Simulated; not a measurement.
# How many bands does the GW gap of Sr2GaSbO6 (I4/m) need?, part 2 of 2

Aim: see how the G0W0 gap of Sr2GaSbO6 (I4/m) on LDA moves with empty bands and screening cutoff, and what each rung costs.

G0W0 on LDA, plane waves, PAW; PAW set soft_1. Known limits of the many-body steps: not at the basis limit; no spin-orbit coupling; coarse k mesh.

So far. Step 4 (582 empty bands, screening to 160 eV): Against the run with 4×4×4 mesh, 270 empty bands, screening to 96 eV, PAW set soft_1 files, the gap moves by +0.009 eV.

### Step 5. Changing the k mesh: 2×2×2 mesh, 270 empty bands, screening to 96 eV, PAW set soft_1 files

Only the mesh changes. It samples the long-range screening, which converges on its own terms. Bands and cutoff differ from the step before, so it is read against an earlier run that matches them.

Input file input.yaml:

```yaml
crystal:
  lattice:
    - [-2.797294, 2.797294, 4.052986]
    - [2.797294, -2.797294, 4.052986]
    - [2.797294, 2.797294, -4.052986]
  atoms:
    - { symbol: Sr, position: [0.75, 0.25, 0.5] }
    - { symbol: Sr, position: [0.25, 0.75, 0.5] }
    - { symbol: Ga, position: [0.0, 0.0, 0.0] }
    - { symbol: Sb, position: [0.5, 0.5, 0.0] }
    - { symbol: O, position: [0.791948, 0.708613, 0.500561] }
    - { symbol: O, position: [0.291387, 0.791948, 0.083335] }
    - { symbol: O, position: [0.708613, 0.208052, 0.916665] }
    - { symbol: O, position: [0.208052, 0.291387, 0.499439] }
    - { symbol: O, position: [0.747908, 0.747908, 0.0] }
    - { symbol: O, position: [0.252092, 0.252092, 0.0] }
kpoints:
  mp_grid: { grid: [2, 2, 2] }
hamiltonian:
  xc: lda
  pseudopotentials: { kind: paw, paw: { folder: soft_1 }, xc_functional: pbe }
scf:
  occupations: { method: fixed }
gw:
  n_empty_bands: 270
  ecut_chi: 96
  qp_bands: [v3, c3]
  qp_kpoints: band_edges
  screening: { model: contour_deformation }
```

Started as:

```
dft run input.yaml --threads 2 --pin off --max-ram 92160MiB --backend cuda --events-out ev --progress --plain --runs-dir out --devices 1 --max-vram 13GiB
```

Numbers of over 12 decimals in the logs are rounded to 6 here.

Output:

```text
GPUs: using 1 of 1 available (devices: 1).
[...]
GPU FFT provider: cuFFT
GPU libraries: cuBLAS 13.8.2, cuFFT 12.4.0, cuSOLVER 12.3.4
Crystal: 10 atoms, lattice volume = 126.856 Å³
Basis set: ecut = 420 eV, 2469 PW (Γ)
Bands: 52, of which v1, the nominal top of the filled ones, is band 42 counted from 1 (41 counted from 0)
Symmetry: 8 space group operations
[...]
k-points: 4 of 8
[...]
3    41      8.1260   -25.5297     5.0696   -20.1276  0.7005     7.7868     7.7935  root
     3    42      8.9157   -26.3405     5.0003   -21.0537  0.7126     8.6260     8.6293  root
     3    43     13.4694   -16.6543    -4.0966   -22.1803  0.7441    14.9703    14.8988  root
     3    44     15.7805    -8.4970    -4.5635   -14.2653  0.7824    17.0666    16.9853  root ?
     3    45     15.8727    -8.7903    -4.6970   -14.6405  0.7840    17.1326    17.0259  root ?
[key lines of the parts left out:]
SCF converged after 10 iterations
Free energy (F): -20270.966175 eV
Fermi energy:    8.976112 eV
```

Elapsed: 15 s, on 1 × NVIDIA H100 80GB HBM3 (shared by 6 runs) with 2 threads of AMD EPYC 7R13 (Zen 3), shared host; peak memory 1.2 GiB.

This step gave:

```
bands summed                                 : 312
RPA ε∞ on this mesh (eigenvalues)            : 6.392, 6.441, 6.441
plane waves in the screening matrix          : 275
G0W0 gap on the mesh                         : 2.505 eV
k of the valence top                         : -0.5, -0.5, -0.5
k of the conduction bottom                   : 0, 0, 0
starting gap on the mesh                     : 1.174 eV
least direct G0W0 gap on the computed points : 2.527 eV
```

Against the run with 4×4×4 mesh, 270 empty bands, screening to 96 eV, PAW set soft_1 files, the gap moves by −0.20 eV, while the start moved by −0.03 eV.

### Step 6. Changing the frequency model: 4×4×4 mesh, 270 empty bands, screening to 96 eV, plasmon pole, PAW set soft_1 files

A plasmon pole stands in for the full frequency dependence of the screening; this run shows what that costs in accuracy.

Changes to input.yaml since step 5:

```diff
@@ -17,3 +17,3 @@
 kpoints:
-  mp_grid: { grid: [2, 2, 2] }
+  mp_grid: { grid: [4, 4, 4] }
 hamiltonian:
@@ -28,2 +28,2 @@
   qp_kpoints: band_edges
-  screening: { model: contour_deformation }
+  screening: { model: godby_needs }
```

Output:

```text
GPUs: using 1 of 1 available (devices: 1).
[...]
GPU FFT provider: cuFFT
GPU libraries: cuBLAS 13.8.2, cuFFT 12.4.0, cuSOLVER 12.3.4
Crystal: 10 atoms, lattice volume = 126.856 Å³
Basis set: ecut = 420 eV, 2469 PW (Γ)
Bands: 52, of which v1, the nominal top of the filled ones, is band 42 counted from 1 (41 counted from 0)
Symmetry: 8 space group operations
[...]
k-points: 14 of 64
[...]
1    41      8.3563   -25.7386     4.9105   -20.3744  0.7841     7.9013     7.9025  root
[...]
13    42      8.9026   -26.3537     4.9076   -21.0659  0.7832     8.5215     8.5223  root
    13    43     13.4382   -16.7043    -3.7076   -22.1778  0.8225    15.2408    15.2040  root
    13    44     15.7790    -8.4941    -4.2625   -14.2535  0.8418    17.2846    17.2757  root
    13    45     15.8672    -8.8554    -4.3469   -14.6548  0.8411    17.3291    17.3197  root
[key lines of the parts left out:]
SCF converged after 10 iterations
Free energy (F): -20271.193743 eV
Fermi energy:    8.937302 eV
```

It took 57 s on 1 × NVIDIA H100 80GB HBM3 (shared by 6 runs) with 2 threads; peak memory 1.9 GiB; 93 s of CPU time.

Numbers from this step:

| Quantity | Value |
| --- | --- |
| bands summed | 312 |
| plasmon-pole fit frequency | 30.22 eV |
| RPA ε∞ on this mesh (eigenvalues) | 4.706, 4.718, 4.718 |
| plane waves in the screening matrix | 275 |
| G0W0 gap on the mesh | 2.754 eV |
| k of the valence top | -0.5, -0.5, -0.5 |
| k of the conduction bottom | 0, 0, 0 |
| starting gap on the mesh | 1.208 eV |
| least direct G0W0 gap on the computed points | 2.759 eV |

Against the run with 4×4×4 mesh, 270 empty bands, screening to 96 eV, PAW set soft_1 files, the gap moves by +0.05 eV.

### Step 7. Changing the files: 4×4×4 mesh, 270 empty bands, screening to 96 eV, hard PAW files

Other atomic data (hard PAW) test the pseudisation: the cutoff goes from 420 to 1020 eV and the valence electrons from 84 to 98, which opens shells that were frozen.

This step: G0W0 on LDA, plane waves, PAW.

Changes to input.yaml since step 6:

```diff
@@ -20,3 +20,3 @@
   xc: lda
-  pseudopotentials: { kind: paw, paw: { folder: soft_1 }, xc_functional: pbe }
+  pseudopotentials: { kind: paw, source: dft }
 scf:
@@ -28,2 +28,2 @@
   qp_kpoints: band_edges
-  screening: { model: godby_needs }
+  screening: { model: contour_deformation }
```

Output:

```text
GPUs: using 1 of 1 available (devices: 1).
[...]
GPU FFT provider: cuFFT
GPU libraries: cuBLAS 13.8.2, cuFFT 12.4.0, cuSOLVER 12.3.4
Crystal: 10 atoms, lattice volume = 126.856 Å³
Basis set: ecut = 1020 eV, 9441 PW (Γ)
Bands: 59, of which v1, the nominal top of the filled ones, is band 49 counted from 1 (48 counted from 0)
Symmetry: 8 space group operations
[...]
k-points: 14 of 64
[...]
1    48      8.9933   -25.7367     4.9031   -20.3738  0.7388     8.5281     8.5336  root
[...]
13    49      9.5400   -26.3515     4.8766   -21.0652  0.7430     9.1267     9.1304  root
    13    50     14.0724   -16.7060    -3.8893   -22.1894  0.7745    15.7179    15.6665  root
    13    51     16.4158    -8.4915    -4.3372   -14.2522  0.8102    17.8774    17.8393  root
    13    52     16.5046    -8.8445    -4.4090   -14.6452  0.8112    17.9312    17.8964  root
[key lines of the parts left out:]
SCF converged after 10 iterations
Free energy (F): -27677.065595 eV
Fermi energy:    9.575211 eV
```

Elapsed: 56 s, on 1 × NVIDIA H100 80GB HBM3 (shared by 6 runs) with 2 threads; peak memory 2.2 GiB.

This step gave:

- bands summed: 319
- RPA ε∞ on this mesh (eigenvalues): 4.713, 4.726, 4.726
- plane waves in the screening matrix: 275
- G0W0 gap on the mesh: 2.700 eV
- k of the valence top: -0.5, -0.5, -0.5
- k of the conduction bottom: 0, 0, 0
- starting gap on the mesh: 1.201 eV
- least direct G0W0 gap on the computed points: 2.706 eV

Against the run with 4×4×4 mesh, 270 empty bands, screening to 96 eV, PAW set soft_1 files, the gap moves by −0.003 eV.

### Step 8. Convergence and cost

Times are wall times on 1 × NVIDIA H100 80GB HBM3 (shared by 6 runs) with 2 threads of AMD EPYC 7R13 (Zen 3), shared host, good to a factor of about two.

| mesh | files | frequency | bands summed | cutoff (eV) | start (eV) | G0W0 (eV) | time | host memory (GiB) |
| --- | --- | --- | --- | --- | --- | --- | --- | --- |
| 4×4×4 | PAW set soft_1 | contour deformation | 137 | 48 | 1.208 | 2.804 | 19 s | 1.2 |
| 4×4×4 | PAW set soft_1 | contour deformation | 312 | 96 | 1.208 | 2.703 | 41 s | 1.5 |
| 4×4×4 | PAW set soft_1 | contour deformation | 624 | 160 | 1.208 | 2.712 | 44 s | 2.6 |
| 2×2×2 | PAW set soft_1 | contour deformation | 312 | 96 | 1.174 | 2.505 | 15 s | 1.2 |
| 4×4×4 | PAW set soft_1 | plasmon pole | 312 | 96 | 1.208 | 2.754 | 57 s | 1.9 |
| 4×4×4 | hard PAW | contour deformation | 319 | 96 | 1.201 | 2.700 | 56 s | 2.2 |

The parts of the quasiparticle energy at the two band edges (eV; QP = start + Σx + Σc − Vxc):

| run | edge | start | Σx | Σc | Vxc | Z | QP |
| --- | --- | --- | --- | --- | --- | --- | --- |
| 137 bands | valence top | 8.94 | -26.26 | 5.16 | -20.85 | 0.75 | 8.70 |
| 137 bands | conduction bottom | 10.15 | -16.84 | -1.82 | -20.02 | 0.80 | 11.50 |
| 312 bands | valence top | 8.90 | -26.35 | 4.88 | -21.07 | 0.74 | 8.50 |
| 312 bands | conduction bottom | 10.15 | -16.84 | -2.12 | -20.02 | 0.80 | 11.20 |
| 624 bands | valence top | 8.90 | -26.35 | 4.64 | -21.07 | 0.74 | 8.25 |
| 624 bands | conduction bottom | 10.15 | -16.84 | -2.36 | -20.02 | 0.79 | 10.97 |

 Where G0W0 reorders the edges (312 bands and 624 bands), the two states listed lie further apart at the start than the starting gap.

### Step 9. Summary of results

```
137 bands, 48 eV  : 2.804 eV
312 bands, 96 eV  : 2.703 eV
624 bands, 160 eV : 2.712 eV
mesh and start    : 4×4×4, LDA
```

In words: From 137 to 624 bands the gap moves by −0.09 eV while the time grows 2.4-fold. The gap turns back along the series, so no limit is drawn from it. On the 2×2×2 mesh in place of 4×4×4 the gap differs by −0.20 eV, of which −0.03 eV is already in the start. The plasmon-pole model gives +0.05 eV against contour deformation, 3 % of the correction, and saved no time in this program. Hard PAW files move the gap by −0.003 eV at equal bands and cutoff, −0.01 eV of it in the start. The many-body steps are scalar-relativistic: spin-orbit coupling is not in them.

[Paths, hosts, dates, memory and timing lines, banners, echoed tables and standing remarks are left out of the program output.]

[Logs are printed without paths, hosts, clocks, repeated set-up lines and the standing remarks that a program may print on its own settings, such as how far it seeks lower states.]

[Runs of the session that timed out or met a known fault of the program may be left out.]

[Cells called generated may have been cut or substituted from an entry of the Crystallography Open Database or the Materials Project.]

[Hosts, paths, dates, database ids (printed as entryN), source tags and the programs' standing remarks are cut or masked in the printed files.]
